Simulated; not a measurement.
# Moving the knobs of a GW run on K2RbCoF6 (Fm-3m)

A base run on K2RbCoF6 (Fm-3m), then changed inputs.

Calculated with an electronic-structure code; G0W0 on PBE, plane waves, PAW; PAW set soft_1.

In doubt: one-shot GW on d or f shells is unsure, so the values of those runs are not to be relied on.

### Step 1. Starting point

The structure is cubic, space group Fm-3m (No. 225). The conventional cell has a = 8.955 Å, b = 8.955 Å, c = 8.955 Å, α = 90.00°, β = 90.00°, γ = 90.00°. Nearest to K lie 12 F at 3.19 Å. Nearest to Rb lie 6 F at 2.61 Å. Nearest to Co lie 6 F at 1.87 Å. Nearest to F lie 1 Co at 1.87 Å and 1 Rb at 2.61 Å and 4 K at 3.19 Å. Farther neighbours and most contacts between anions are not listed.

The cell and positions are those that the Materials Project relaxed with its own functionals (PBE, PBE+U or r2SCAN), kept fixed.

### Step 2. The base run: 2×2×2 mesh, 457 empty bands, screening to 108 eV, PAW set soft_1 files

G0W0 replaces the xc potential by the self-energy, built once from these orbitals. Only a window of levels is corrected, while the sums run over the empty bands that the input names. This step takes PAW set soft_1 files.

Input file input.yaml:

```yaml
crystal:
  lattice:
    - [0.0, 4.4773684629, 4.4773684629]
    - [4.4773684629, 0.0, 4.4773684629]
    - [4.4773684629, 4.4773684629, 0.0]
  atoms:
    - { symbol: K, position: [0.75, 0.75, 0.75] }
    - { symbol: K, position: [0.25, 0.25, 0.25] }
    - { symbol: Rb, position: [0.5, 0.5, 0.5] }
    - { symbol: Co, position: [0.0, 0.0, 0.0] }
    - { symbol: F, position: [0.791258, 0.208742, 0.208742] }
    - { symbol: F, position: [0.208742, 0.208742, 0.791258] }
    - { symbol: F, position: [0.208742, 0.791258, 0.791258] }
    - { symbol: F, position: [0.208742, 0.791258, 0.208742] }
    - { symbol: F, position: [0.791258, 0.208742, 0.791258] }
    - { symbol: F, position: [0.791258, 0.791258, 0.208742] }
kpoints:
  mp_grid: { grid: [2, 2, 2] }
hamiltonian:
  xc: pbe
  pseudopotentials: { kind: paw, paw: { folder: soft_1 } }
scf:
  occupations: { method: fixed }
gw:
  n_empty_bands: 457
  ecut_chi: 108
  qp_bands: [v3, c3]
  qp_kpoints: band_edges
  screening: { model: contour_deformation }
```

Command:

```
$ dft run input.yaml --threads 2 --pin off --max-ram 92160MiB --backend cuda --events-out ev --progress --plain --runs-dir out --devices 1 --max-vram 13GiB
```

Numbers of over 12 decimals in the logs are rounded to 6 here.

Log:

```text
GPUs: using 1 of 1 available (devices: 1).
Engine: dft, x86_64-unknown-linux-gnu
Pseudopotentials: kind: paw
Pseudopotential: K, paw, valence charge 9, recommended cutoff 420 eV (normal), soft_1/K.paw
Pseudopotential: Rb, paw, valence charge 9, recommended cutoff 420 eV (normal), soft_1/Rb.paw
Pseudopotential: Co, paw, valence charge 17, recommended cutoff 420 eV (normal), soft_1/Co.paw
Pseudopotential: F, paw, valence charge 7, recommended cutoff 420 eV (normal), soft_1/F.paw
Functional definition: PBE
  parameter kappa = 0.804
  parameter beta = 0.066725
  exchange = pbe_x(kappa = kappa, mu = beta*pi^2/3)
  correlation = pbe_c(beta = beta)
device memory: the entry about to start is reckoned to put 2.6 GiB on a device that reports 62.5 GiB free (of which the cap on the GPU budget leaves the run 13.0 GiB)
GPU FFT provider: cuFFT
GPU libraries: cuBLAS 13.8.2, cuFFT 12.4.0, cuSOLVER 12.3.4
Crystal: 10 atoms, lattice volume = 179.514 Å³
Basis set: ecut = 420 eV, 3479 PW (Γ)
Bands: 53, of which v1, the nominal top of the filled ones, is band 43 counted from 1 (42 counted from 0)
Symmetry: 48 space group operations
Space group: Fm-3m (ITA 225), of the structure as read, at distance tolerance 5.6e-5 Å
k-points: 3 of 8
Non-local potential: K, projectors of the file, l = 0: 3, l = 1: 2, l = 2: 2
Non-local potential: Rb, projectors of the file, l = 0: 3, l = 1: 2, l = 2: 2
Non-local potential: Co, projectors of the file, l = 0: 3, l = 1: 2, l = 2: 3, l = 3: 1
Non-local potential: F, projectors of the file, l = 0: 2, l = 1: 2, l = 2: 1
PAW form: soft (Blöchl's): semilocal exchange-correlation on the pseudo side does not see the compensation charge
PAW one-centre angular grid: K, 110 points (default); XC on 64 Gauss nodes
PAW one-centre angular grid: Rb, 110 points (default); XC on 64 Gauss nodes
PAW one-centre angular grid: Co, 590 points (default); XC on 64 Gauss nodes
PAW one-centre angular grid: F, 110 points (default); XC on 64 Gauss nodes
Initial density: superposition of atomic densities (chi_scale 0.1, normalization cell, long waves kept (reshape's long-wave potential 0.03 eV rms))
Initial wavefunctions: pseudopotential atomic-orbital guess
GPU buffer pool allocated for 91125 grid points (all kernels)
GPU transforms: local potential and band sums: pruned to the plane-wave sphere, on 45×45×45
Functional: x = pbe(κ = 0.804, μ = 0.219515), c = pbe(β = 0.066725)
SCF iter   1: F=—  HF=-16349.572209 eV  |F-HF|=—  |Δ(HF+E_count)|=         —  Δρ=3.23e-1  dr2=1.49e2  ethr=3.10e-3  ⟨swp⟩=4.0  Hψ=520  notcnv=0  defer=22
preconditioner: auto → Resta (q_TF=auto, 2.413 Å⁻¹)  ε∞=4.2  [insulator: Δε(μ)=0.021 eV  Ē_g=13.176 eV  n_scr=50 (ndim 8)  ℏωp=23.5 eV  f_vac=0.031  ε∞_Penn≈4.2]
[...]
E_local      = -11191.032128  (includes V_loc(G=0)·N_el)
  E_nonlocal   = 1167.884410
  E_hartree    = 4562.619978
  E_xc         = -950.101768
  E_vxc        = -1172.184480  (∫ρ·V_xc dr)
  E_paw        = -6982.522163  (= ΣΔE_a)
  E_vpaw       = -1080.667634  (= ΣTr[D̂ρ^β])
  E_aug_tail   = 0.004105  (compensation charges beyond the density's cutoff)
  E_ewald      = -5097.733704
  E_smearing   = -0.000000  (= −TS)
  E_closure    = 0.000000  (closes the sum)
  Σ components = -16326.817388   (vs F -16326.817388, Δ=0.00e0)
--- Band table (eV) ---
  k-point 0: bands = [... 39 lower, 1.3343, 3.7889, 3.7889, 3.7889, 5.5000, 5.5000, 7.4958, 10.4743, ... 6 higher]
  k-point 1: bands = [... 39 lower, 1.2689, 3.8220, 3.8415, 3.8415, 5.6531, 5.6531, 9.2916, 9.5115, ... 6 higher]
  k-point 2: bands = [... 39 lower, 1.3262, 3.7612, 3.8753, 3.8753, 5.4413, 5.5086, 9.5673, 10.1020, ... 6 higher]
--- G₀W₀: contour deformation, 7 samples at zero and on the imaginary axis and 2 off it, 8 q-points, 457 empty bands' worth ---
  eigenvalues of the whole cell's RPA ε∞ on this k-mesh (on a slab, of 1 + 4πα/V) = 2.1865, 2.1865, 2.1865; static W/v taken at q = 0 is 0.457346
  bands read: the sum over 500 bands ends inside a degenerate multiplet in 2 slots, whose members it reads at an even weight; the widest, k=0: bands 500 to 502 (counted from 1) at 1/3 each
  gw.qp_kpoints: band_edges: 3 of 3 stored k-points solved, in 1 pass; an edge of the gap read off the rows below is read off those points alone
  `?` marks the rows in doubt; gw_qp.tsv's column doubts and the gw_qp event give each row's grounds
    ik  band        ε_KS         Σx   Σc(E_QP)       V_xc       Z   E_QP_lin       E_QP  E_QP is
     0    41      3.7889   -41.8966     8.0927   -32.7000  0.7042     2.6376     2.6850  root
     0    42      3.7889   -41.8966     8.0927   -32.7000  0.7042     2.6376     2.6850  root
     0    43      3.7889   -41.8966     8.0927   -32.7000  0.7042     2.6376     2.6850  root
     0    44      5.5000   -23.7460    -6.0681   -32.3793  0.7275     8.1943     8.0651  root ?
     0    45      5.5000   -23.7460    -6.0681   -32.3793  0.7275     8.1943     8.0651  root ?
     0    46      7.4958    -4.6329    -3.1440    -8.6768  0.8720     8.4030     8.3957  root
     1    41      3.8220   -42.0231     8.0954   -32.8235  0.7049     2.6727     2.7179  root
     1    42      3.8415   -42.1306     8.1067   -32.9174  0.7052     2.6908     2.7351  root
     1    43      3.8415   -42.1306     8.1067   -32.9174  0.7052     2.6908     2.7351  root
     1    44      5.6531   -24.1946    -5.9816   -32.7318  0.7250     8.3403     8.2086  root ?
     1    45      5.6531   -24.1946    -5.9816   -32.7318  0.7250     8.3403     8.2086  root ?
     1    46      9.2916    -6.0596    -3.0447   -10.1971  0.8574    10.3978    10.3844  root
     2    41      3.7612   -41.7606     8.0863   -32.5764  0.7035     2.6145     2.6633  root
     2    42      3.8753   -42.2564     8.1085   -33.0412  0.7058     2.7262     2.7686  root
     2    43      3.8753   -42.2564     8.1085   -33.0412  0.7058     2.7262     2.7686  root
     2    44      5.4413   -23.3399    -6.0592   -31.9380  0.7303     8.1043     7.9802  root ?
     2    45      5.5086   -23.8277    -6.0779   -32.4750  0.7270     8.2082     8.0780  root ?
     2    46      9.5673    -5.9655    -3.0144   -10.1705  0.8589    10.7736    10.7579  root
[key lines of the parts left out:]
SCF converged after 13 iterations
Free energy (F): -16326.817388 eV
Fermi energy:    3.875347 eV
```

The job ended after 11 s (1 × NVIDIA H100 80GB HBM3 (shared by 6 runs) with 2 threads of AMD EPYC 7R13 (Zen 3), shared host; peak memory 1.3 GiB).

This step gave:

- bands summed: 500
- RPA ε∞ on this mesh (eigenvalues): 2.187, 2.187, 2.187
- plane waves in the screening matrix: 459
- q-points in the mesh: 8
- G0W0 gap on the mesh: 5.212 eV
- k of the valence top: 0, -0.5, -0.5
- k of the conduction bottom: 0, -0.5, -0.5
- starting gap on the mesh: 1.566 eV
- Z at the valence top: 0.7058
- Z at the conduction bottom: 0.7303
- least direct G0W0 gap on the computed points: 5.212 eV

The gap on the mesh goes from 1.57 eV to 5.21 eV, a correction of +3.65 eV. The program marks an edge row as in doubt. Between the two edge states, bare exchange in place of the xc potential would open the gap by 17.81 eV, and correlation takes back 14.17 eV.

### Step 3. Variant: low screening cutoff

Edit input.yaml of step 2 so:

```diff
@@ -24,4 +24,4 @@
 gw:
-  n_empty_bands: 457
-  ecut_chi: 108
+  n_empty_bands: 535
+  ecut_chi: 55
   qp_bands: [v3, c3]
```

Log:

```text
GPUs: using 1 of 1 available (devices: 1).
[...]
GPU FFT provider: cuFFT
GPU libraries: cuBLAS 13.8.2, cuFFT 12.4.0, cuSOLVER 12.3.4
Crystal: 10 atoms, lattice volume = 179.514 Å³
Basis set: ecut = 420 eV, 3479 PW (Γ)
Bands: 53, of which v1, the nominal top of the filled ones, is band 43 counted from 1 (42 counted from 0)
[... 1 set-up line left out ...]
[...]
k-points: 3 of 8
[...]
GPU buffer pool allocated for 91125 grid points (all kernels)
[...]
SCF iter   1: F=—  HF=-16349.572209 eV  |F-HF|=—  |Δ(HF+E_count)|=         —  Δρ=3.23e-1  dr2=1.49e2  ethr=3.10e-3  ⟨swp⟩=4.0  Hψ=520  notcnv=0  defer=22
[...]
SCF iter  13: F=-16326.817388 eV  HF=-16326.817388 eV  |F-HF|=2.74e-8  |Δ(HF+E_count)|=   7.30e-8  Δρ=5.50e-6  dr2=4.33e-8  ethr=1.16e-10  ⟨swp⟩=10.0  Hψ=758  notcnv=0
SCF 1 converged in 13 iterations: F = -16326.817388 eV  dr2 = 4.33e-8
[...]
NSCF: frozen V_eff on 3 k-points
[...]
G₀W₀ screening: q 1/3
[... further progress lines ...]
[...]
SCF converged after 13 iterations
Free energy (F): -16326.817388 eV
[...]
Internal energy: -16326.817388 eV  (E = F + TS)
E sigma→0 (E₀):  -16326.817388 eV
Fermi energy:    3.875347 eV
[...]
--- Band table (eV) ---
  k-point 0: bands = [... 39 lower, 1.3343, 3.7889, 3.7889, 3.7889, 5.5000, 5.5000, 7.4958, 10.4743, ... 6 higher]
  k-point 1: bands = [... 39 lower, 1.2689, 3.8220, 3.8415, 3.8415, 5.6531, 5.6531, 9.2916, 9.5115, ... 6 higher]
  k-point 2: bands = [... 39 lower, 1.3262, 3.7612, 3.8753, 3.8753, 5.4413, 5.5086, 9.5673, 10.1020, ... 6 higher]
[...]
0    41      3.7889   -41.8966     7.5918   -32.7000  0.7217     2.1196     2.1840  root
     0    42      3.7889   -41.8966     7.5918   -32.7000  0.7217     2.1196     2.1840  root
     0    43      3.7889   -41.8966     7.5918   -32.7000  0.7217     2.1196     2.1840  root
     0    44      5.5000   -23.7460    -5.7131   -32.3793  0.7393     8.6070     8.4201  root ?
     0    45      5.5000   -23.7460    -5.7131   -32.3793  0.7393     8.6070     8.4201  root ?
     0    46      7.4958    -4.6329    -3.2725    -8.6768  0.8728     8.2726     8.2672  root
     1    41      3.8220   -42.0231     7.5985   -32.8235  0.7221     2.1526     2.2210  root
     1    42      3.8415   -42.1306     7.6129   -32.9174  0.7224     2.1697     2.2413  root
     1    43      3.8415   -42.1306     7.6129   -32.9174  0.7224     2.1697     2.2413  root
     1    44      5.6531   -24.1946    -5.6367   -32.7318  0.7367     8.7420     8.5536  root ?
     1    45      5.6531   -24.1946    -5.6367   -32.7318  0.7367     8.7420     8.5536  root ?
     1    46      9.2916    -6.0596    -3.1620   -10.1971  0.8592    10.2777    10.2671  root
     2    41      3.7612   -41.7606     7.5810   -32.5764  0.7211     2.0967     2.1580  root
     2    42      3.8753   -42.2564     7.6209   -33.0412  0.7229     2.2032     2.2811  root
     2    43      3.8753   -42.2564     7.6209   -33.0412  0.7229     2.2032     2.2811  root
     2    44      5.4413   -23.3399    -5.7049   -31.9380  0.7419     8.5145     8.3345  root ?
     2    45      5.5086   -23.8277    -5.7222   -32.4750  0.7387     8.6220     8.4338  root ?
     2    46      9.5673    -5.9655    -3.1283   -10.1705  0.8607    10.6568    10.6440  root
```

Elapsed: 14 s, on 1 × NVIDIA H100 80GB HBM3 (shared by 6 runs) with 2 threads; peak memory 1.2 GiB; 15 s of CPU time.

Against the base:

```
              setting  base  variant
          empty bands   457      535
screening cutoff (eV)   108       55
```

```
                                    quantity  variant   base
                    starting gap on the mesh    1.566  1.566
                        G0W0 gap on the mesh    5.986  5.212
least direct G0W0 gap on the computed points    6.053  5.212
                        Z at the valence top    0.723  0.706
                  Z at the conduction bottom    0.873  0.730
```

### Step 4. Variant: no symmetry

Edit input.yaml of step 3 so:

```diff
@@ -16,2 +16,3 @@
     - { symbol: F, position: [0.791258, 0.791258, 0.208742] }
+  symmetry: { detect: false }
 kpoints:
@@ -24,4 +25,4 @@
 gw:
-  n_empty_bands: 535
-  ecut_chi: 55
+  n_empty_bands: 189
+  ecut_chi: 60
   qp_bands: [v3, c3]
```

Log:

```text
GPUs: using 1 of 1 available (devices: 1).
[...]
GPU FFT provider: cuFFT
GPU libraries: cuBLAS 13.8.2, cuFFT 12.4.0, cuSOLVER 12.3.4
Crystal: 10 atoms, lattice volume = 179.514 Å³
Basis set: ecut = 420 eV, 3479 PW (Γ)
Bands: 53, of which v1, the nominal top of the filled ones, is band 43 counted from 1 (42 counted from 0)
Symmetry: 1 space group operations
k-points: 8
[...]
GPU buffer pool allocated for 91125 grid points (all kernels)
[...]
SCF iter   1: F=—  HF=-16349.572245 eV  |F-HF|=—  |Δ(HF+E_count)|=         —  Δρ=3.23e-1  dr2=1.49e2  ethr=3.10e-3  ⟨swp⟩=4.0  Hψ=1402  notcnv=0  defer=63
[...]
SCF iter  14: F=-16326.817388 eV  HF=-16326.817388 eV  |F-HF|=8.22e-9  |Δ(HF+E_count)|=   2.47e-8  Δρ=6.10e-6  dr2=5.53e-8  ethr=1.16e-10  ⟨swp⟩=12.0  Hψ=1938  notcnv=0
SCF 1 converged in 14 iterations: F = -16326.817388 eV  dr2 = 5.53e-8
[...]
G₀W₀ screening: q 1/8
[... further progress lines ...]
[...]
SCF converged after 14 iterations
Free energy (F): -16326.817388 eV
[...]
Internal energy: -16326.817388 eV  (E = F + TS)
E sigma→0 (E₀):  -16326.817388 eV
Fermi energy:    3.875468 eV
[...]
--- Band table (eV; the first three rows and the last of 8) ---
  k-point 0: bands = [... 39 lower, 1.3343, 3.7890, 3.7890, 3.7890, 5.5001, 5.5001, 7.4958, 10.4743, ... 6 higher]
  k-point 1: bands = [... 39 lower, 1.2689, 3.8222, 3.8416, 3.8417, 5.6532, 5.6532, 9.2916, 9.5115, ... 6 higher]
[...]
0    45      5.5001   -23.7459    -5.6555   -32.3793  0.7357     8.6737     8.4780  root ?
     0    46      7.4958    -4.6329    -3.1126    -8.6768  0.8730     8.4352     8.4271  root
     1    41      3.8222   -42.0231     7.7676   -32.8235  0.7183     2.3218     2.3902  root
     1    42      3.8417   -42.1306     7.7766   -32.9174  0.7186     2.3391     2.4051  root
     1    43      3.8417   -42.1306     7.7766   -32.9174  0.7186     2.3391     2.4051  root
     1    44      5.6532   -24.1944    -5.5772   -32.7318  0.7331     8.8106     8.6134  root ?
     1    45      5.6532   -24.1944    -5.5772   -32.7318  0.7331     8.8106     8.6134  root ?
     1    46      9.2916    -6.0596    -2.9979   -10.1971  0.8592    10.4461    10.4312  root
[...]
2    44      5.6532   -24.1944    -5.5772   -32.7318  0.7331     8.8106     8.6134  root ?
     2    45      5.6532   -24.1944    -5.5772   -32.7318  0.7331     8.8106     8.6134  root ?
[...]
3    44      5.4414   -23.3397    -5.6468   -31.9380  0.7384     8.5819     8.3930  root ?
     3    45      5.5087   -23.8275    -5.6647   -32.4750  0.7351     8.6885     8.4915  root ?
[...]
6    44      5.4414   -23.3397    -5.6467   -31.9380  0.7384     8.5819     8.3930  root ?
     6    45      5.5087   -23.8275    -5.6648   -32.4751  0.7351     8.6885     8.4915  root ?
[...]
7    41      3.8222   -42.0231     7.7676   -32.8235  0.7183     2.3218     2.3902  root
     7    42      3.8416   -42.1306     7.7766   -32.9174  0.7186     2.3391     2.4051  root
     7    43      3.8416   -42.1306     7.7766   -32.9174  0.7186     2.3391     2.4051  root
     7    44      5.6532   -24.1944    -5.5772   -32.7318  0.7331     8.8106     8.6134  root ?
     7    45      5.6532   -24.1944    -5.5772   -32.7318  0.7331     8.8106     8.6134  root ?
     7    46      9.2916    -6.0596    -2.9979   -10.1971  0.8592    10.4461    10.4312  root
```

It took 8.8 s on 1 × NVIDIA H100 80GB HBM3 (shared by 6 runs) with 2 threads; peak memory 1.2 GiB; 12 s of CPU time.

The G0W0 gap on the mesh is 5.957 eV.

Against the base:

```
              setting  base  variant
          empty bands   457      189
screening cutoff (eV)   108       60
   symmetry detection     -    false
```

```
                                    quantity  variant   base
                    starting gap on the mesh    1.566  1.566
                        G0W0 gap on the mesh    5.957  5.212
least direct G0W0 gap on the computed points    5.957  5.212
                        Z at the valence top    0.719  0.706
                  Z at the conduction bottom    0.738  0.730
```

### Step 5. What came out

```yaml
base: 5.21 eV, 11 s
low_screening_cutoff: 5.99 eV, 14 s
no_symmetry: 5.96 eV, 8.8 s
```

Low screening cutoff: the gap moves by +0.77 eV; such settings are too crude to quote. The variant differs from the base in empty bands and screening cutoff together, so the change can't be laid to one of them. No symmetry: the gap moves by +0.75 eV. The variant differs from the base in empty bands, screening cutoff and symmetry detection together, so the change can't be laid to one of them. Symmetry itself changes the cost, not the physics. All runs here use a coarse mesh and modest cutoffs; they test settings and are not final values. The 2×2×2 mesh is coarse for this cell (its supercell is 13 Å along the shortest edge). The RPA ε∞ on it, from the PBE start, is 2.19; such meshes misread the long-range screening, most where the gap is narrow. The runs have no spin polarisation. For a closed low-spin shell that is the natural state; where a d or f shell is open it is a constraint, and the gap is then not the crystal's own. With d states at the gap, one-shot GW leans hard on its start. The many-body steps are scalar-relativistic: spin-orbit coupling is not in them. The program marks a band-edge row as in doubt, so the gap is less sure than its digits.

[Paths, hosts, dates, memory and timing lines, banners, echoed tables and standing remarks are left out of the program output.]

[Logs are printed without paths, hosts, clocks, repeated set-up lines and the standing remarks that a program may print on its own settings, such as how far it seeks lower states.]

[Runs of the session that timed out or met a known fault of the program may be left out.]

[Cells called generated may have been cut or substituted from an entry of the Crystallography Open Database or the Materials Project.]

[Hosts, paths, dates, database ids (printed as entryN), source tags and the programs' standing remarks are cut or masked in the printed files.]
